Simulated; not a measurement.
# Si_N (+1) in a 72-atom cell of AlN (P6_3mc)

How does the lattice of AlN (P6_3mc) respond to Si_N at charge +1, and which states lie at the filling edge? The model is a cell of 72 host atoms with 1 N taken out and 1 Si put in.

Calculated with an electronic-structure code; plane-wave PAW DFT, r2SCAN; relaxation and single points of a defect supercell at fixed charge in a uniform background.

## Step 1: The starting structure

The cell holds 72 atoms: 36 Al, 35 N and 1 Si. Cell: a = 9.320 Å, b = 9.320 Å, c = 9.956 Å, α = 90.0°, β = 90.0°, γ = 120.0°. It derives from AlN (space group P6_3mc). Nearest the centre at fractional (0.556, 0.444, 0.440): Si35 at 0.00 Å, Al26 at 1.89 Å, Al58 at 1.89 Å, Al34 at 1.89 Å, Al33 at 1.90 Å, N28 at 3.07 Å, N32 at 3.07 Å, N60 at 3.07 Å. The cell carries charge +1.

Structure file:

```xyz
72
Lattice="9.3196 0.0000 0.0000 -4.6598 8.0710 0.0000 0.0000 0.0000 9.9565" Properties=species:S:1:pos:R:3 pbc="T T T"
Al    1.5533    0.8968    2.4852
Al    0.0000    1.7936    4.9743
N     1.5533    0.8968    4.3848
N     0.0000    1.7936    1.8957
Al    1.5533    0.8968    7.4634
Al    0.0000    1.7936    9.9525
N     1.5533    0.8968    9.3631
N     0.0000    1.7936    6.8739
Al    0.0000    3.5871    2.4852
Al   -1.5533    4.4839    4.9743
N     0.0000    3.5871    4.3848
N    -1.5533    4.4839    1.8957
Al    0.0000    3.5871    7.4634
Al   -1.5533    4.4839    9.9525
N     0.0000    3.5871    9.3631
N    -1.5533    4.4839    6.8739
Al   -1.5533    6.2774    2.4852
Al   -3.1065    7.1742    4.9743
N    -1.5533    6.2774    4.3848
N    -3.1065    7.1742    1.8957
Al   -1.5533    6.2774    7.4634
Al   -3.1065    7.1742    9.9525
N    -1.5533    6.2774    9.3631
N    -3.1065    7.1742    6.8739
Al    4.6598    0.8968    2.4852
Al    3.1065    1.7936    4.9743
N     4.6598    0.8968    4.3848
N     3.1065    1.7936    1.8957
Al    4.6598    0.8968    7.4634
Al    3.1065    1.7936    9.9525
N     4.6598    0.8968    9.3631
N     3.1065    1.7936    6.8739
Al    3.1065    3.5871    2.4852
Al    1.5533    4.4839    4.9743
Si    3.1065    3.5871    4.3848
N     1.5533    4.4839    1.8957
Al    3.1065    3.5871    7.4634
Al    1.5533    4.4839    9.9525
N     3.1065    3.5871    9.3631
N     1.5533    4.4839    6.8739
Al    1.5533    6.2774    2.4852
Al    0.0000    7.1742    4.9743
N     1.5533    6.2774    4.3848
N     0.0000    7.1742    1.8957
Al    1.5533    6.2774    7.4634
Al    0.0000    7.1742    9.9525
N     1.5533    6.2774    9.3631
N     0.0000    7.1742    6.8739
Al    7.7663    0.8968    2.4852
Al    6.2130    1.7936    4.9743
N     7.7663    0.8968    4.3848
N     6.2130    1.7936    1.8957
Al    7.7663    0.8968    7.4634
Al    6.2130    1.7936    9.9525
N     7.7663    0.8968    9.3631
N     6.2130    1.7936    6.8739
Al    6.2130    3.5871    2.4852
Al    4.6598    4.4839    4.9743
N     6.2130    3.5871    4.3848
N     4.6598    4.4839    1.8957
Al    6.2130    3.5871    7.4634
Al    4.6598    4.4839    9.9525
N     6.2130    3.5871    9.3631
N     4.6598    4.4839    6.8739
Al    4.6598    6.2774    2.4852
Al    3.1065    7.1742    4.9743
N     4.6598    6.2774    4.3848
N     3.1065    7.1742    1.8957
Al    4.6598    6.2774    7.4634
Al    3.1065    7.1742    9.9525
N     4.6598    6.2774    9.3631
N     3.1065    7.1742    6.8739
```

Screening for the image-charge correction: ε∞ = (4.49, 4.49, 4.72), ε0 = (8.15, 8.15, 9.65), computed on the host (DFPT, PBEsol, on the r2SCAN cell), and a cell off the functional's own equilibrium shifts the ionic part.

The cell's shortest repeat is 9.3 Å.

The run is spin-polarised, with the moment locked to 2 μB.

## Step 2: Geometry, r2SCAN

Random displacements of about 0.05 Å break the site symmetry at the start, so that the relaxation can reach a distorted minimum if there is one. Forces are taken at one point at (¼, ¼, ¼). The cell holds 1 electron fewer than the neutral one, with a uniform background that keeps it neutral on the whole. The moment is locked at 2 μB to get this spin state; other moments, where tried, are runs of their own.

The input, qp1_M2.relax/input.yaml:

```yaml
crystal:
  lattice:
    - [9.31956554, 9.0e-08, 0.0]
    - [-4.65978284, 8.07098046, 0.0]
    - [0.0, 0.0, 9.95647772]
  atoms:
    - { symbol: Al, position: [0.22222222, 0.11111111, 0.24960167] }
    - { symbol: Al, position: [0.11111111, 0.22222222, 0.49960167] }
    - { symbol: "N", position: [0.22222222, 0.11111111, 0.44039833] }
    - { symbol: "N", position: [0.11111111, 0.22222222, 0.19039833] }
    - { symbol: Al, position: [0.22222222, 0.11111111, 0.74960167] }
    - { symbol: Al, position: [0.11111111, 0.22222222, 0.99960167] }
    - { symbol: "N", position: [0.22222222, 0.11111111, 0.94039833] }
    - { symbol: "N", position: [0.11111111, 0.22222222, 0.69039833] }
    - { symbol: Al, position: [0.22222222, 0.44444444, 0.24960167] }
    - { symbol: Al, position: [0.11111111, 0.55555556, 0.49960167] }
    - { symbol: "N", position: [0.22222222, 0.44444444, 0.44039833] }
    - { symbol: "N", position: [0.11111111, 0.55555556, 0.19039833] }
    - { symbol: Al, position: [0.22222222, 0.44444444, 0.74960167] }
    - { symbol: Al, position: [0.11111111, 0.55555556, 0.99960167] }
    - { symbol: "N", position: [0.22222222, 0.44444444, 0.94039833] }
    - { symbol: "N", position: [0.11111111, 0.55555556, 0.69039833] }
    - { symbol: Al, position: [0.22222222, 0.77777778, 0.24960167] }
    - { symbol: Al, position: [0.11111111, 0.88888889, 0.49960167] }
    - { symbol: "N", position: [0.22222222, 0.77777778, 0.44039833] }
    - { symbol: "N", position: [0.11111111, 0.88888889, 0.19039833] }
    - { symbol: Al, position: [0.22222222, 0.77777778, 0.74960167] }
    - { symbol: Al, position: [0.11111111, 0.88888889, 0.99960167] }
    - { symbol: "N", position: [0.22222222, 0.77777778, 0.94039833] }
    - { symbol: "N", position: [0.11111111, 0.88888889, 0.69039833] }
    - { symbol: Al, position: [0.55555556, 0.11111111, 0.24960167] }
    - { symbol: Al, position: [0.44444444, 0.22222222, 0.49960167] }
    - { symbol: "N", position: [0.55555556, 0.11111111, 0.44039833] }
    - { symbol: "N", position: [0.44444444, 0.22222222, 0.19039833] }
    - { symbol: Al, position: [0.55555556, 0.11111111, 0.74960167] }
    - { symbol: Al, position: [0.44444444, 0.22222222, 0.99960167] }
    - { symbol: "N", position: [0.55555556, 0.11111111, 0.94039833] }
    - { symbol: "N", position: [0.44444444, 0.22222222, 0.69039833] }
    - { symbol: Al, position: [0.55555556, 0.44444444, 0.24960167] }
    - { symbol: Al, position: [0.44444444, 0.55555556, 0.49960167] }
    - { symbol: Si, position: [0.55555556, 0.44444444, 0.44039833] }
    - { symbol: "N", position: [0.44444444, 0.55555556, 0.19039833] }
    - { symbol: Al, position: [0.55555556, 0.44444444, 0.74960167] }
    - { symbol: Al, position: [0.44444444, 0.55555556, 0.99960167] }
    - { symbol: "N", position: [0.55555556, 0.44444444, 0.94039833] }
    - { symbol: "N", position: [0.44444444, 0.55555556, 0.69039833] }
    - { symbol: Al, position: [0.55555556, 0.77777778, 0.24960167] }
    - { symbol: Al, position: [0.44444444, 0.88888889, 0.49960167] }
    - { symbol: "N", position: [0.55555556, 0.77777778, 0.44039833] }
    - { symbol: "N", position: [0.44444444, 0.88888889, 0.19039833] }
    - { symbol: Al, position: [0.55555556, 0.77777778, 0.74960167] }
    - { symbol: Al, position: [0.44444444, 0.88888889, 0.99960167] }
    - { symbol: "N", position: [0.55555556, 0.77777778, 0.94039833] }
    - { symbol: "N", position: [0.44444444, 0.88888889, 0.69039833] }
    - { symbol: Al, position: [0.88888889, 0.11111111, 0.24960167] }
    - { symbol: Al, position: [0.77777778, 0.22222222, 0.49960167] }
    - { symbol: "N", position: [0.88888889, 0.11111111, 0.44039833] }
    - { symbol: "N", position: [0.77777778, 0.22222222, 0.19039833] }
    - { symbol: Al, position: [0.88888889, 0.11111111, 0.74960167] }
    - { symbol: Al, position: [0.77777778, 0.22222222, 0.99960167] }
    - { symbol: "N", position: [0.88888889, 0.11111111, 0.94039833] }
    - { symbol: "N", position: [0.77777778, 0.22222222, 0.69039833] }
    - { symbol: Al, position: [0.88888889, 0.44444444, 0.24960167] }
    - { symbol: Al, position: [0.77777778, 0.55555556, 0.49960167] }
    - { symbol: "N", position: [0.88888889, 0.44444444, 0.44039833] }
    - { symbol: "N", position: [0.77777778, 0.55555556, 0.19039833] }
    - { symbol: Al, position: [0.88888889, 0.44444444, 0.74960167] }
    - { symbol: Al, position: [0.77777778, 0.55555556, 0.99960167] }
    - { symbol: "N", position: [0.88888889, 0.44444444, 0.94039833] }
    - { symbol: "N", position: [0.77777778, 0.55555556, 0.69039833] }
    - { symbol: Al, position: [0.88888889, 0.77777778, 0.24960167] }
    - { symbol: Al, position: [0.77777778, 0.88888889, 0.49960167] }
    - { symbol: "N", position: [0.88888889, 0.77777778, 0.44039833] }
    - { symbol: "N", position: [0.77777778, 0.88888889, 0.19039833] }
    - { symbol: Al, position: [0.88888889, 0.77777778, 0.74960167] }
    - { symbol: Al, position: [0.77777778, 0.88888889, 0.99960167] }
    - { symbol: "N", position: [0.88888889, 0.77777778, 0.94039833] }
    - { symbol: "N", position: [0.77777778, 0.88888889, 0.69039833] }
  host:
    repeats: [3, 3, 2]
    atoms:
      - { symbol: Al, position: [0.66666667, 0.33333333, 0.49920333] }
      - { symbol: Al, position: [0.33333333, 0.66666667, 0.99920333] }
      - { symbol: "N", position: [0.66666667, 0.33333333, 0.88079667] }
      - { symbol: "N", position: [0.33333333, 0.66666667, 0.38079667] }
total_charge: 1
basis:
  ecutwfc: 500
  xc_grid: 2
hamiltonian:
  xc: r2scan
  pseudopotentials: { kind: paw, paw: { folder: soft_1 } }
kpoints:
  mp_grid: { grid: [1, 1, 1], shift: [0.25, 0.25, 0.25] }
magnetization:
  spin_polarized: true
  initial_magnetization: 2
  spin_locking: { lock_magnetization: hard }
scf:
  occupations: { method: fixed }
  max_iter: 60
output:
  forces: true
  charged_corrections:
    epsilon: [4.49, 4.49, 4.72]
    static_epsilon: [8.15, 8.15, 9.65]
    defect_position: [0.555556, 0.444444, 0.440398]
relax:
  f_tol: 0.02
  max_steps: 80
  random_displacement: { amplitude: 0.05, seed: 4858 }
checkpoint:
  write: "../qp1_M2.relax.run"
  compress: false
  write_wavefunctions: true
  write_every: 100000
```

Command:

```bash
$ dft run input.yaml --threads 4 --pin off --max-ram 7536MiB --backend cpu --events-out ev --progress --plain --runs-dir out
```

Numbers of over 12 decimals in the logs are rounded to 6 here.

What it wrote:

```text
[... repeated set-up lines and file paths are left out, and long positions are rounded to six places ...]
Warning: This run holds its total moment fixed (magnetization.spin_locking.lock_magnetization: hard) and mixes its density by anderson or broyden (scf.mixing.algorithm, typed or taken by auto). [...]
Engine: dft, aarch64-unknown-linux-gnu
Pseudopotentials: kind: paw
Pseudopotential: Al, paw, valence charge 3, recommended cutoff 500 eV (meta_gga), soft_1/Al.paw
Pseudopotential: N, paw, valence charge 5, recommended cutoff 500 eV (meta_gga), soft_1/N.paw
Pseudopotential: Si, paw, valence charge 4, recommended cutoff 500 eV (meta_gga), soft_1/Si.paw
Functional definition: r2SCAN
  parameter k0 = 0.174
  parameter k1 = 0.065
  parameter a1 = 4.9479
  exchange = r2scan_x(k0 = k0, k1 = k1, a1 = a1)
  correlation = r2scan_c
Crystal: 72 atoms, lattice volume = 748.907 Å³
Basis set: ecut = 500 eV, 18913 PW (Γ), exchange–correlation on 144×144×150 points (8 copies of the dense FFT grid, shifted against one another)
Bands: 216, of which v1, the nominal top of the filled ones, is band 143 counted from 1 (142 counted from 0)
Symmetry: 1 space group operations
k-points: 1
Non-local potential: Al, projectors of the file, l = 0: 2, l = 1: 2, l = 2: 1
Non-local potential: N, projectors of the file, l = 0: 2, l = 1: 2, l = 2: 1
Non-local potential: Si, projectors of the file, l = 0: 2, l = 1: 2, l = 2: 1
PAW form: soft (Blöchl's): semilocal exchange-correlation on the pseudo side does not see the compensation charge
PAW frozen core: Al, regenerated for the run's functional (the file was generated under x = pbe(κ = 0.804, μ = 0.219515), c = pbe(β = 0.066725))
PAW frozen core: N, regenerated for the run's functional (the file was generated under x = pbe(κ = 0.804, μ = 0.219515), c = pbe(β = 0.066725))
PAW frozen core: Si, regenerated for the run's functional (the file was generated under x = pbe(κ = 0.804, μ = 0.219515), c = pbe(β = 0.066725))
PAW one-centre angular grid: Al, 302 points (default); XC on 160 Gauss nodes
PAW one-centre angular grid: N, 302 points (default); XC on 160 Gauss nodes
PAW one-centre angular grid: Si, 302 points (default); XC on 160 Gauss nodes
Initial density: superposition of atomic densities (chi_scale 0.1, normalization cell, long waves kept (reshape's long-wave potential 0.34 eV rms))
Starting moments: Σ|m| = 2 μB on 72 of 72 sites
Initial wavefunctions: pseudopotential atomic-orbital guess
Functional: x = r2scan, c = r2scan; τ floored in thin density (d = 2e-4 eV/Å³)
SCF iter   1: F=—  HF=-33708.041697 eV  |F-HF|=—  |Δ(HF+E_count)|=         —  Δρ=6.76e-2 (↑6.76e-2 ↓6.55e-2)  dr2=1.68e2  dr2_τ=4.60e0  dr2_m=8.74e-2  M=2.000 μB ∫|m|=2.001 μB  β_m=1.20  ethr=3.10e-3  ⟨swp⟩=6.0  Hψ=1428  notcnv=0  defer=140
preconditioner: auto → Resta (q_TF=auto, 2.324 Å⁻¹)  ε∞=3.4  [insulator: Δε(μ)=0.037 eV  Ē_g=14.926 eV  n_scr=144 (ndim 8)  ℏωp=22.9 eV  f_vac=0.000  ε∞_Penn≈3.4]
spin=Collinear: Resta preconditioning applied to the charge; magnetization (m = ρ↑ − ρ↓) channel mixes plain (no charge-response kernel on spin).
SCF iter   2: F=—  HF=-33675.001734 eV  |F-HF|=—  |Δ(HF+E_count)|=    3.30e1  Δρ=3.55e-2 (↑3.52e-2 ↓3.55e-2)  dr2=4.69e1  dr2_τ=3.57e-1  dr2_m=8.96e-2  M=2.000 μB ∫|m|=2.287 μB  β_m=1.20  ethr=3.10e-3  ⟨swp⟩=3.0  Hψ=746  notcnv=0  defer=142  κ⁻¹=1.0e0(r=1)
SCF iter   3: F=—  HF=-33670.033650 eV  |F-HF|=—  |Δ(HF+E_count)|=    4.97e0  Δρ=1.76e-2 (↑1.76e-2 ↓1.75e-2)  dr2=5.97e0  dr2_τ=6.63e-2  dr2_m=3.69e-2  M=2.000 μB ∫|m|=2.417 μB  β_m=1.20  ethr=3.10e-3  ⟨swp⟩=3.0  Hψ=594  notcnv=0  defer=142  κ⁻¹=7.3e-2(r=2)
SCF iter   4: F=—  HF=-33670.711484 eV  |F-HF|=—  |Δ(HF+E_count)|=   6.78e-1  Δρ=1.19e-2 (↑1.19e-2 ↓1.18e-2)  dr2=2.13e0  dr2_τ=3.08e-2  dr2_m=2.40e-3  M=2.000 μB ∫|m|=2.281 μB  β_m=1.20  ethr=2.09e-3  ⟨swp⟩=2.0  Hψ=452  notcnv=0  defer=142  κ⁻¹=7.2e-3(r=3)
SCF iter   5: F=—  HF=-33670.880652 eV  |F-HF|=—  |Δ(HF+E_count)|=   1.69e-1  Δρ=2.22e-3 (↑2.09e-3 ↓2.22e-3)  dr2=9.53e-2  dr2_τ=1.69e-3  dr2_m=2.83e-3  M=2.000 μB ∫|m|=2.206 μB  β_m=1.20  ethr=7.43e-4  ⟨swp⟩=2.5  Hψ=517  notcnv=0  defer=142  κ⁻¹=1.4e-3(r=4)
SCF iter   6: F=—  HF=-33670.902172 eV  |F-HF|=—  |Δ(HF+E_count)|=   2.15e-2  Δρ=1.02e-3 (↑9.96e-4 ↓1.02e-3)  dr2=2.69e-2  dr2_τ=3.20e-4  dr2_m=2.29e-4  M=2.000 μB ∫|m|=2.218 μB  β_m=1.20  ethr=3.33e-5  ⟨swp⟩=2.5  Hψ=488  notcnv=0  defer=142  κ⁻¹=1.4e-4(r=5)
SCF iter   7: F=—  HF=-33670.903110 eV  |F-HF|=—  |Δ(HF+E_count)|=   9.39e-4  Δρ=4.76e-4 (↑4.58e-4 ↓4.76e-4)  dr2=3.31e-3  dr2_τ=6.57e-5  dr2_m=1.78e-4  M=2.000 μB ∫|m|=2.231 μB  β_m=1.20  ethr=9.40e-6  ⟨swp⟩=2.5  Hψ=518  notcnv=0  defer=142  κ⁻¹=4.9e-5(r=6)
SCF iter   8: F=—  HF=-33670.903665 eV  |F-HF|=—  |Δ(HF+E_count)|=   5.55e-4  Δρ=3.42e-4 (↑3.13e-4 ↓3.42e-4)  dr2=2.09e-3  dr2_τ=2.68e-5  dr2_m=2.63e-5  M=2.000 μB ∫|m|=2.227 μB  β_m=1.20  ethr=1.16e-6  ⟨swp⟩=2.0  Hψ=582  notcnv=0  defer=142  κ⁻¹=4.2e-6(r=7)
SCF iter   9: F=—  HF=-33670.904003 eV  |F-HF|=—  |Δ(HF+E_count)|=   3.38e-4  Δρ=1.75e-4 (↑1.56e-4 ↓1.75e-4)  dr2=6.43e-4  dr2_τ=5.21e-6  dr2_m=6.66e-6  M=2.000 μB ∫|m|=2.224 μB  β_m=1.20  ethr=7.30e-7  ⟨swp⟩=2.0  Hψ=516  notcnv=0  defer=142  κ⁻¹=1.1e-6(r=8)
[...]
relax step  13: F+E_penalty+E_count = -33680.25265325 eV  Δ(F+E_penalty+E_count) = -8.695e-9 eV  max|allowed force component| = 1.852e-2 eV/Å  Δτ_max = 0.0000 Å  (2 SCF iters, accepted)
NSCF: frozen V_eff on 1 k-points
the band table was solved once a step of the walk had ended and its energy, with any forces and stress, was formed, with the checks that follow a solve (2369 applications of the Hamiltonian). They found nothing against the state; [...]
iter 1 solved again at ethr=8.69e-12 eV; its pass at ethr=3.10e-3 eV (dr2=2.49e-8 eV) is discarded
SCF iter   1: F=—  HF=-33680.252653 eV  |F-HF|=—  |Δ(HF+E_count)|=         —  Δρ=1.11e-6 (↑1.11e-6 ↓1.05e-6)  dr2=2.49e-8  dr2_τ=1.68e-10  dr2_m=1.36e-10  M=2.000 μB ∫|m|=2.213 μB  β_m=1.20  ethr=8.69e-12  ⟨swp⟩=1.0  Hψ=1204  notcnv=0
SCF iter   2: F=-33680.252653 eV  HF=-33680.252653 eV  |F-HF|=1.01e-8  |Δ(HF+E_count)|=   7.60e-9  Δρ=8.18e-7 (↑8.18e-7 ↓7.89e-7)  dr2=1.37e-8  dr2_τ=8.82e-11  dr2_m=5.28e-11  M=2.000 μB ∫|m|=2.213 μB  ethr=8.69e-12  ⟨swp⟩=2.5  Hψ=833  notcnv=0
SCF 14 converged in 2 iterations: F = -33680.252653 eV  dr2 = 1.37e-8
NSCF: frozen V_eff on 1 k-points
the band table was solved once a step of the walk had ended and its energy, with any forces and stress, was formed, with the checks that follow a solve (1553 applications of the Hamiltonian). They found nothing against the state; [...]
SCF converged after 2 iterations
Stability not checked: this state was not tested for a lower state beside it, because the mixer in use, unlike msr1, does not test its closes by its own steps (another_mixer; see scf.mixing.algorithm and scf.lower_state_search)
Magnetization: 2.0000 μB (144.0000 up, 142.0000 down)
Absolute magnetization: 2.2193 μB (∫|ρ↑−ρ↓|, with the PAW one-centre terms)
Spin contamination: 0.0119 ħ² per cell (⟨S²⟩ above its minimum at these occupations)
Per-site moments (μB) at R_I (Å): [(-0.000124146, 0.777382), (-0.000152627, 0.775804), (-0.00395877, 0.756909), [... 69 left out ...]
Free energy (F): -33680.252653 eV
Harris-Foulkes:  -33680.252653 eV  (|F-HF|=1.01e-8)
Internal energy: -33680.252653 eV  (E = F + TS)
E sigma→0 (E₀):  -33680.252653 eV
Fermi energy:    8.535943 (↑ 8.274382, ↓ 8.535943) eV
--- Per-component energies (eV) ---
  E_band       = 444.848020
  E_kinetic    = 5596.285127
  E_local      = -7500.034270  (includes V_loc(G=0)·N_el)
  E_nonlocal   = 1564.547008
  E_hartree    = 2818.118493
  E_xc         = -3457.922007
  E_vxc        = -4207.343322  (∫ρ·V_xc dr)
  E_paw        = -22169.605604  (= ΣΔE_a)
  E_vpaw       = -867.955218  (= ΣTr[D̂ρ^β])
  E_aug_tail   = 0.000350  (compensation charges beyond the density's cutoff)
  E_vtau       = 223.111153  (kinetic-family band-sum trace: ∫τ·v_τ [+ j·A + Jᵃ·Aᵃ] dr)
  E_ewald      = -10528.366658
  E_core_change = -3.275093  (= ΣΔE_core)
  E_smearing   = -0.000000  (= −TS)
  E_closure    = -0.000000  (closes the sum)
  E_deformation_potential = 17.430775  (in the stress; not in F)
  Σ components = -33680.252653   (vs F -33680.252653, Δ=0.00e0)
--- Forces (eV/Å), atoms counted from 1 ---
  atom   1  Al    -0.00925017    -0.00196160    -0.00041676
  atom   2  Al    -0.00010246     0.00293398    -0.00159322
  [... 23 atoms left out ...]
  atom  26  Al    -0.01086322    -0.00043368     0.00304252
  [... 1 atom left out ...]
  atom  28  N     -0.00055222     0.00277399     0.00024198
  [... 3 atoms left out ...]
  atom  32  N      0.00105497     0.00047803    -0.00204738
  atom  33  Al    -0.00879951     0.01247002    -0.00547548
  atom  34  Al    -0.01855738    -0.00714226    -0.00420595
  atom  35  Si     0.00631116     0.01192701     0.00789104
  [... 4 atoms left out ...]
  atom  40  N      0.00496790     0.00143441    -0.00106568
  [... 17 atoms left out ...]
  atom  58  Al    -0.00366997    -0.00474801    -0.00744041
  [... 1 atom left out ...]
  atom  60  N      0.00063177    -0.00230880     0.00325074
  [... 3 atoms left out ...]
  atom  64  N     -0.00039367     0.00331821    -0.00156356
  [... 8 atoms left out ...]
  max |Σ_I F_I| component: 3.07e-2 eV/Å
--- Charged-cell corrections in eV (Makov–Payne, q = +1.000 e, ε = [8.150, 8.150, 9.650]) ---
  F (periodic)     = -33680.252653  (uncorrected; the corrections below are reported, never added to it)
  E_corr1          = +0.262777  (monopole, q²α_M/2ε̄L, of the cell on which ε is isotropic)
  F Makov-Payne    = -33679.989876  (F + E_corr1; no measured alignment; for a localised charge, not one spread in a band: unchecked)
  no potential alignment in this run, which stands beside a crystal: run the host's input off dft write-host-input, and read the two finished runs by dft place-levels (neither reads a slab, a wire or a sheet, whose cell leaves a vacuum)
--- Band table (eV) ---
  k-point 0 ↑: bands = ["-8.7266", "-8.4463", "-8.3790", "-8.2319", [... 208 left out ...] "17.9500", "18.0052", "18.0698", "18.1761"]
  k-point 0 ↓: bands = ["-8.7003", "-8.4207", "-8.3560", "-8.2011", [... 208 left out ...] "17.9918", "18.0808", "18.1790", "18.2582"]
--- Relaxed structure (13 steps of the walk, 12 accepted, 0 SCFs on fresh bases) ---
  F+E_penalty+E_count = -33680.25265325 eV   max|allowed force component| = 1.852e-2 eV/Å
  atoms:
    - { symbol: Al, position: [0.222393, 0.109550, 0.249519] }
    - { symbol: Al, position: [0.110929, 0.221226, 0.499631] }
    [... 23 atoms left out ...]
    - { symbol: Al, position: [0.423437, 0.187657, 0.510126] }
    [... 1 atom left out ...]
    - { symbol: N, position: [0.439493, 0.210574, 0.178163] }
    [... 3 atoms left out ...]
    - { symbol: N, position: [0.442723, 0.217656, 0.698164] }
    - { symbol: Al, position: [0.554472, 0.440469, 0.179967] }
    - { symbol: Al, position: [0.430457, 0.574567, 0.514555] }
    - { symbol: Si, position: [0.558865, 0.442638, 0.419448] }
    [... 4 atoms left out ...]
    - { symbol: N, position: [0.444097, 0.556737, 0.699538] }
    [... 17 atoms left out ...]
    - { symbol: Al, position: [0.812132, 0.579107, 0.513771] }
    [... 1 atom left out ...]
    - { symbol: N, position: [0.785318, 0.558321, 0.181008] }
    [... 3 atoms left out ...]
    - { symbol: N, position: [0.783536, 0.558308, 0.700810] }
    [... 8 atoms left out ...]
```

Elapsed: 6.5 min, on 4 threads of Arm Neoverse V1, shared host; peak memory 2.7 GiB.

(Part 1 of 2 ends here.)

[Logs are printed without paths, hosts, clocks, repeated set-up lines and the standing remarks that a program may print on its own settings, such as how far it seeks lower states.]

[Hosts, paths, dates, database ids (printed as entryN), source tags and the programs' standing remarks are cut or masked in the printed files.]

[A defect's name tells the site on which it was built; relaxed atoms can leave that site.]

[For some hosts the program warned that the k-mesh of the response run may be too coarse for force constants and the static dielectric constant; such warnings are not shown here.]
